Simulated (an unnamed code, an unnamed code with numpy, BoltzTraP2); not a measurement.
## Strain and the band edges of TlBr

What does a small strain do to the gap and valleys of TlBr? The cell was relaxed beforehand at this level; its volume lies 11.3 % under that of the starting entry.

Main program and level: unnamed code; DFT LDA, scalar-relativistic, plane waves, PAW.

This is a report of a sequence of runs, with most program output left out.

## Step 1: Starting point

The structure is cubic, space group Fm-3m (No. 225). The conventional cell has a = 6.424 Å, b = 6.424 Å, c = 6.424 Å, α = 90.00°, β = 90.00°, γ = 90.00°. Tl has 6 Br at 3.21 Å nearest. Br has 6 Tl at 3.21 Å nearest. Farther neighbours and most contacts between anions are not listed.

Structure file:

```cif
data_structure
_symmetry_space_group_name_H-M 'Fm-3m'
_symmetry_Int_Tables_number 225
_cell_length_a 6.4241
_cell_length_b 6.4241
_cell_length_c 6.4241
_cell_angle_alpha 90.000
_cell_angle_beta 90.000
_cell_angle_gamma 90.000
_cell_volume 265.12
loop_
_atom_site_label
_atom_site_type_symbol
_atom_site_symmetry_multiplicity
_atom_site_Wyckoff_symbol
_atom_site_fract_x
_atom_site_fract_y
_atom_site_fract_z
_atom_site_occupancy
Tl1 Tl 4 a 0.00000 0.00000 0.00000 1
Br1 Br 4 b 0.50000 0.00000 0.00000 1
```

## Step 2: Tighter thresholds

The runs that follow take small differences, which need a base closer to rest than an ordinary relaxation gives.

The input, input.yaml:

```yaml
crystal:
  lattice:
    - [0.0, 3.2120505949, 3.2120505949]
    - [3.2120505949, 0.0, 3.2120505949]
    - [3.2120505949, 3.2120505949, 0.0]
  atoms:
    - { symbol: Tl, position: [0.0, 0.0, 0.0] }
    - { symbol: Br, position: [0.5, 0.5, 0.5] }
kpoints:
  mp_grid: { grid: [8, 8, 8] }
hamiltonian:
  xc: lda
scf:
  occupations: { method: fixed }
output:
  forces: true
  stress: true
  eigenvalues: true
relax:
  adjacent_minimum: "off"
  f_tol: 0.001
  max_steps: 60
  cell: { stress_tol: 0.01 }
```

Started as:

```console
$ dft run input.yaml --threads 2 --pin off --max-ram 5120MiB --backend cpu --events-out ev --progress --plain --runs-dir out
```

Run time: 1.8 s. Hardware: 2 threads of Intel Xeon Platinum 8488C (Sapphire Rapids), shared host; peak memory 0.38 GiB; 3.4 s of CPU time.

Little changed from the start: no atom moved by 0.005 Å and no cell edge by 0.1 %.

This step gave:

```
free energy                         : -13841.8892 eV
pressure                            : -0.008592 GPa
energy per atom                     : -6920.9446 eV
volume per atom                     : 33.10 Å³
VBM k                               : 0, 0, -0.5
CBM k                               : 0, 0, -0.5
gap on the ground-state mesh        : 1.490 eV
direct gap on the ground-state mesh : 1.490 eV
```

## Step 3: Curvature at the band edges

Central differences along 13 directions give the curvature at each extremum. Two step lengths are used, which the caption names.

The input, input.yaml:

```yaml
crystal:
  lattice:
    - [0.0, 3.2108039901, 3.2108039901]
    - [3.2108039901, 0.0, 3.2108039901]
    - [3.2108039901, 3.2108039901, 0.0]
  atoms:
    - { symbol: Tl, position: [0.0, 0.0, 0.0] }
    - { symbol: Br, position: [0.5, 0.5, 0.5] }
kpoints:
  mp_grid: { grid: [8, 8, 8] }
hamiltonian:
  xc: lda
scf:
  occupations: { method: gaussian, width: 0.01 }
  n_extra_bands: 8
output:
  eigenvalues: true
  eigenstates:
    kpoints:
      - [0.0, 0.0, -0.5]
      - [0.0, 0.004088123, -0.495911877]
      - [0.004088123, 0.0, -0.495911877]
      - [0.004088123, 0.004088123, -0.5]
      - [0.002890739, 0.002890739, -0.494218522]
      - [-0.002890739, 0.002890739, -0.5]
      - [0.002890739, 0.005781478, -0.497109261]
      - [-0.002890739, 0.0, -0.497109261]
      [... 98 more points cut here ...]
checkpoint:
  read: start.run
  write: ck
  compress: false
  write_wavefunctions: false
  write_every: 100000
```

Wall time 1.9 s (2 threads); peak memory 0.35 GiB.

This step gave:

- gap: 1.490 eV
- least direct gap at the extrema: 1.490 eV

Principal masses from central differences at 0.008 and 0.03 1/Å; none where several bands meet, where no mass tensor could be fitted or where the gap at the point is too small for a parabola. Band extrema:

```tsv
band	point	k1	k2	k3	valleys in the zone	degeneracy	E - E_VBM (eV)	direct gap there (eV)	m1 (m_e)	m2 (m_e)	m3 (m_e)	DOS mass of one valley (m_e)	conductivity mass (m_e)	non-parabolicity (1/eV)
conduction	L	0	0	-0.5	4	1	1.49	1.49	0.234	0.274	0.274	0.26	0.259	-
valence	L	0	0	-0.5	4	1	0	1.49	0.288	0.288	0.308	0.295	0.295	-
```

The refined gap is 1.490 eV, within a few meV of the value on the ground-state mesh. Spin–orbit coupling is left out, and with these heavy atoms it can move the edges and change the masses.

## Step 4: Strained cell: uniform, +0.5 %

Uniform scaling of the cell gives the volume potentials and the stiffness against it.

The cell differs from the one that the last finished run ended in (a 4.541 → 4.563 Å, b 4.541 → 4.563 Å, c 4.541 → 4.563 Å).

The input, input.yaml:

```yaml
crystal:
  lattice:
    - [0.0, 3.2268580101, 3.2268580101]
    - [3.2268580101, 0.0, 3.2268580101]
    - [3.2268580101, 3.2268580101, 0.0]
  atoms:
    - { symbol: Tl, position: [0.0, 0.0, 0.0] }
    - { symbol: Br, position: [0.5, 0.5, 0.5] }
kpoints:
  mp_grid: { grid: [6, 6, 6] }
hamiltonian:
  xc: lda
scf:
  occupations: { method: gaussian, width: 0.01 }
  n_extra_bands: 6
output:
  forces: true
  stress: true
  eigenvalues: true
  eigenstates:
    kpoints:
      - [0.0, 0.5, 0.0]
      - [0.5, 0.0, 0.0]
      - [0.0, 0.0, 0.5]
      - [0.5, 0.5, 0.5]
      - [0.0, 0.5, 0.0]
      - [0.5, 0.0, 0.0]
      - [0.0, 0.0, 0.5]
      - [0.5, 0.5, 0.5]
  write_potential: true
  volumetric_format: npy
```

Run time: 0.7 s. Hardware: 2 threads; peak memory 0.36 GiB.

From the run's Fermi level; bands 1 to 10 are filled. Levels at the listed points:

```tsv
k1	k2	k3	band 8 (eV)	band 9 (eV)	band 10 (eV)	band 11 (eV)	band 12 (eV)	band 13 (eV)
0	0.5	0	-2.668	-2.668	-0.777	0.777	2.969	2.969
0.5	0	0	-2.668	-2.668	-0.777	0.777	2.969	2.969
0	0	0.5	-2.668	-2.668	-0.777	0.777	2.969	2.969
0.5	0.5	0.5	-2.668	-2.668	-0.777	0.777	2.969	2.969
0	0.5	0	-2.668	-2.668	-0.777	0.777	2.969	2.969
0.5	0	0	-2.668	-2.668	-0.777	0.777	2.969	2.969
0	0	0.5	-2.668	-2.668	-0.777	0.777	2.969	2.969
0.5	0.5	0.5	-2.668	-2.668	-0.777	0.777	2.969	2.969
```

The pressure is -0.38 GPa.

The run ends at a pressure of -0.38 GPa.

## Step 5: Strained cell: uniform, -0.5 %

The same strain reversed: the difference of the two runs gives the linear term.

The cell differs from the one that the last finished run ended in (a 4.563 → 4.518 Å, b 4.563 → 4.518 Å, c 4.563 → 4.518 Å).

Edit input.yaml of step 4 so:

```diff
@@ -2,5 +2,5 @@
   lattice:
-    - [0.0, 3.2268580101, 3.2268580101]
-    - [3.2268580101, 0.0, 3.2268580101]
-    - [3.2268580101, 3.2268580101, 0.0]
+    - [0.0, 3.1947499702, 3.1947499702]
+    - [3.1947499702, 0.0, 3.1947499702]
+    - [3.1947499702, 3.1947499702, 0.0]
   atoms:
```

The job ended after 0.68 s (2 threads; peak memory 0.36 GiB; 1.2 s of CPU time).

From the run's Fermi level; bands 1 to 10 are filled. Levels at the listed points:

```tsv
k1	k2	k3	band 8 (eV)	band 9 (eV)	band 10 (eV)	band 11 (eV)	band 12 (eV)	band 13 (eV)
0	0.5	0	-2.752	-2.752	-0.7116	0.7116	2.939	2.939
0.5	0	0	-2.752	-2.752	-0.7116	0.7116	2.939	2.939
0	0	0.5	-2.752	-2.752	-0.7116	0.7116	2.939	2.939
0.5	0.5	0.5	-2.752	-2.752	-0.7116	0.7116	2.939	2.939
0	0.5	0	-2.752	-2.752	-0.7116	0.7116	2.939	2.939
0.5	0	0	-2.752	-2.752	-0.7116	0.7116	2.939	2.939
0	0	0.5	-2.752	-2.752	-0.7116	0.7116	2.939	2.939
0.5	0.5	0.5	-2.752	-2.752	-0.7116	0.7116	2.939	2.939
```

The pressure is 0.41 GPa.

The run ends at a pressure of 0.41 GPa.

## Step 6: Strained cell: along z, +0.5 %

A stretch along z lowers the symmetry: it can split degenerate edges and shift valleys on the z axis against those on x and y.

The cell differs from the one that the last finished run ended in (a 4.518 → 4.552 Å, b 4.518 → 4.552 Å, c 4.518 → 4.541 Å).

Edit input.yaml of step 5 so:

```diff
@@ -2,5 +2,5 @@
   lattice:
-    - [0.0, 3.1947499702, 3.1947499702]
-    - [3.1947499702, 0.0, 3.1947499702]
-    - [3.1947499702, 3.1947499702, 0.0]
+    - [0.0, 3.2108039901, 3.2268580101]
+    - [3.2108039901, 0.0, 3.2268580101]
+    - [3.2108039901, 3.2108039901, 0.0]
   atoms:
```

Wall time 0.99 s (2 threads); peak memory 0.38 GiB; 1.8 s of CPU time.

From the run's Fermi level; bands 1 to 10 are filled. Levels at the listed points:

```tsv
k1	k2	k3	band 8 (eV)	band 9 (eV)	band 10 (eV)	band 11 (eV)	band 12 (eV)	band 13 (eV)
0	0.5	0	-2.7	-2.692	-0.7555	0.7555	2.946	2.973
0.5	0	0	-2.7	-2.692	-0.7555	0.7555	2.946	2.973
0	0	0.5	-2.7	-2.692	-0.7555	0.7555	2.946	2.973
0.5	0.5	0.5	-2.7	-2.692	-0.7555	0.7555	2.946	2.973
0	0.5	0	-2.7	-2.692	-0.7555	0.7555	2.946	2.973
0.5	0	0	-2.7	-2.692	-0.7555	0.7555	2.946	2.973
0	0	0.5	-2.7	-2.692	-0.7555	0.7555	2.946	2.973
0.5	0.5	0.5	-2.7	-2.692	-0.7555	0.7555	2.946	2.973
```

At this level the gap is 1.51 eV on the k-mesh of the self-consistent run, which can miss the band edges.

## Step 7: Strained cell: along z, -0.5 %

The opposite sign, so that central differences cancel the even orders.

The cell differs from the one that the last finished run ended in (a 4.552 → 4.529 Å, b 4.552 → 4.529 Å, γ 59.8 → 60.2°).

Edit input.yaml of step 6 so:

```diff
@@ -2,4 +2,4 @@
   lattice:
-    - [0.0, 3.2108039901, 3.2268580101]
-    - [3.2108039901, 0.0, 3.2268580101]
+    - [0.0, 3.2108039901, 3.1947499702]
+    - [3.2108039901, 0.0, 3.1947499702]
     - [3.2108039901, 3.2108039901, 0.0]
```

It took 0.96 s on 2 threads; peak memory 0.38 GiB.

From the run's Fermi level; bands 1 to 10 are filled. Levels at the listed points:

```tsv
k1	k2	k3	band 8 (eV)	band 9 (eV)	band 10 (eV)	band 11 (eV)	band 12 (eV)	band 13 (eV)
0	0.5	0	-2.728	-2.72	-0.7337	0.7337	2.936	2.963
0.5	0	0	-2.728	-2.72	-0.7337	0.7337	2.936	2.963
0	0	0.5	-2.728	-2.72	-0.7337	0.7337	2.936	2.963
0.5	0.5	0.5	-2.728	-2.72	-0.7337	0.7337	2.936	2.963
0	0.5	0	-2.728	-2.72	-0.7337	0.7337	2.936	2.963
0.5	0	0	-2.728	-2.72	-0.7337	0.7337	2.936	2.963
0	0	0.5	-2.728	-2.72	-0.7337	0.7337	2.936	2.963
0.5	0.5	0.5	-2.728	-2.72	-0.7337	0.7337	2.936	2.963
```

The run ends at a pressure of 0.13 GPa.

## Step 8: Strained cell: shear along [111], +0.5 %

A shear along [111] gives the trigonal potential and C44.

The cell differs from the one that the last finished run ended in (a 4.529 → 4.564 Å, b 4.529 → 4.564 Å, c 4.541 → 4.564 Å, α 59.9 → 59.3°, β 59.9 → 59.3°, γ 60.2 → 59.3°).

Edit input.yaml of step 7 so:

```diff
@@ -2,5 +2,5 @@
   lattice:
-    - [0.0, 3.2108039901, 3.1947499702]
-    - [3.2108039901, 0.0, 3.1947499702]
-    - [3.2108039901, 3.2108039901, 0.0]
+    - [0.0321080399, 3.2268580101, 3.2268580101]
+    - [3.2268580101, 0.0321080399, 3.2268580101]
+    - [3.2268580101, 3.2268580101, 0.0321080399]
   atoms:
```

Wall time 1.1 s (2 threads); peak memory 0.38 GiB.

From the run's Fermi level; bands 1 to 10 are filled. Levels at the listed points:

```tsv
k1	k2	k3	band 8 (eV)	band 9 (eV)	band 10 (eV)	band 11 (eV)	band 12 (eV)	band 13 (eV)
0	0.5	0	-2.736	-2.715	-0.7656	0.7219	2.893	2.952
0.5	0	0	-2.736	-2.715	-0.7656	0.7219	2.893	2.952
0	0	0.5	-2.736	-2.715	-0.7656	0.7219	2.893	2.952
0.5	0.5	0.5	-2.698	-2.698	-0.7218	0.7729	3.019	3.019
0	0.5	0	-2.736	-2.715	-0.7656	0.7219	2.893	2.952
0.5	0	0	-2.736	-2.715	-0.7656	0.7219	2.893	2.952
0	0	0.5	-2.736	-2.715	-0.7656	0.7219	2.893	2.952
0.5	0.5	0.5	-2.698	-2.698	-0.7218	0.7729	3.019	3.019
```

The run ends at a pressure of 0.00 GPa.

## Step 9: Strained cell: shear along [111], -0.5 %

The cell differs from the one that the last finished run ended in (a 4.564 → 4.518 Å, b 4.564 → 4.518 Å, c 4.564 → 4.518 Å, α 59.3 → 60.7°, β 59.3 → 60.7°, γ 59.3 → 60.7°).

Edit input.yaml of step 8 so:

```diff
@@ -2,5 +2,5 @@
   lattice:
-    - [0.0321080399, 3.2268580101, 3.2268580101]
-    - [3.2268580101, 0.0321080399, 3.2268580101]
-    - [3.2268580101, 3.2268580101, 0.0321080399]
+    - [-0.0321080399, 3.1947499702, 3.1947499702]
+    - [3.1947499702, -0.0321080399, 3.1947499702]
+    - [3.1947499702, 3.1947499702, -0.0321080399]
   atoms:
```

It took 1 s on 2 threads; peak memory 0.38 GiB; 1.8 s of CPU time.

From the run's Fermi level; bands 1 to 10 are filled. Levels at the listed points:

```tsv
k1	k2	k3	band 8 (eV)	band 9 (eV)	band 10 (eV)	band 11 (eV)	band 12 (eV)	band 13 (eV)
0	0.5	0	-2.7	-2.68	-0.7214	0.7686	2.962	3.025
0.5	0	0	-2.7	-2.68	-0.7214	0.7686	2.962	3.025
0	0	0.5	-2.7	-2.68	-0.7214	0.7686	2.962	3.025
0.5	0.5	0.5	-2.717	-2.717	-0.7658	0.7213	2.895	2.895
0	0.5	0	-2.7	-2.68	-0.7214	0.7686	2.962	3.025
0.5	0	0	-2.7	-2.68	-0.7214	0.7686	2.962	3.025
0	0	0.5	-2.7	-2.68	-0.7214	0.7686	2.962	3.025
0.5	0.5	0.5	-2.717	-2.717	-0.7658	0.7213	2.895	2.895
```

The run ends at a pressure of 0.00 GPa.

## Step 10: Deformation potentials

Levels of different cells share no zero. Differences between bands need none; single edges are taken against the potential at the nuclei and a deep semicore band.

This step: DFT LDA, scalar-relativistic, plane waves, PAW (unnamed code with numpy post-processing).

This step gave:

- bulk modulus: 26.4 GPa
- conduction volume potential: -2.289 eV, from the deepest semicore band
- valence volume potential: -6.654 eV, from the deepest semicore band
- C11: 63.1 GPa
- C12: 8.1 GPa
- C44: 2.8 GPa
- Ξu of the L valleys: 3.685 eV, Herring-Vogt Xi_u of that conduction valley
- volume deformation potential of the gap: 4.365 eV, dE_gap/dlnV
- pressure coefficient of the gap: -165.3 meV/GPa

Central differences at +-0.005; hydro per unit volume strain; trig: xy = yz = xz; mean over a degenerate set; potential at the nuclei: smooth potential under a Gaussian of 0.2 Å, mean over atoms; neither reference gives absolute potentials. Deformation, by row:

```tsv
strain	band	point	kx (Å⁻¹)	ky (Å⁻¹)	kz (Å⁻¹)	dE/d(strain), from the electrostatic potential at the nuclei (eV)	the same from the deepest semicore band (eV)	lowest branch less the mean (eV)	highest branch less the mean (eV)
hydro	conduction	L	-0.489	0.489	-0.489	0.079	-2.289	-	-
hydro	valence	L	-0.489	0.489	-0.489	-4.285	-6.654	-	-
zz	conduction	L	-0.489	0.489	-0.489	0.082	-2.29	-	-
zz	valence	L	-0.489	0.489	-0.489	-4.284	-6.657	-	-
trig	conduction	L	-0.489	0.489	-0.489	-2.454	-2.46	-	-
trig	conduction	L	-0.489	-0.489	-0.489	7.373	7.367	-	-
trig	valence	L	-0.489	0.489	-0.489	-2.2	-2.206	-	-
trig	valence	L	-0.489	-0.489	-0.489	6.621	6.615	-	-
```

One per cent more volume, by uniform scaling, moves the gap of 1.49 eV by +44 meV.

## Step 11: Outcome

```json
{
 "bulk modulus": "26.4 GPa",
 "conduction volume potential": "-2.289 eV, from the deepest semicore band",
 "valence volume potential": "-6.654 eV, from the deepest semicore band",
 "C11": "63.1 GPa",
 "C12": "8.1 GPa",
 "C44": "2.8 GPa",
 "Ξu of the L valleys": "3.685 eV, Herring-Vogt Xi_u of that conduction valley",
 "volume deformation potential of the gap": "4.365 eV, dE_gap/dlnV",
 "pressure coefficient of the gap": "-165.3 meV/GPa"
}
```

In words: The gap changes by 4.37 eV per unit of uniform volume strain, and by -165 meV per GPa of hydrostatic pressure. Uniform shrinking of the cell narrows the gap. A shear along [111] splits the equivalent conduction valleys, which repopulates them and changes the conductivity mass. Differences between bands need no reference. Shifts of a single edge depend on the reference, and neither one used here is absolute. Spin–orbit coupling is left out, which can shift and split bands of the heavier elements.

[Launcher and loader lines and one remark on files are left out of these logs.]

[Logs are printed without paths, hosts, clocks, repeated set-up lines and the standing remarks that a program may print on its own settings, such as how far it seeks lower states.]

[Hosts, paths, dates, database ids (printed as entryN), source tags and the programs' standing remarks are cut or masked in the printed files.]
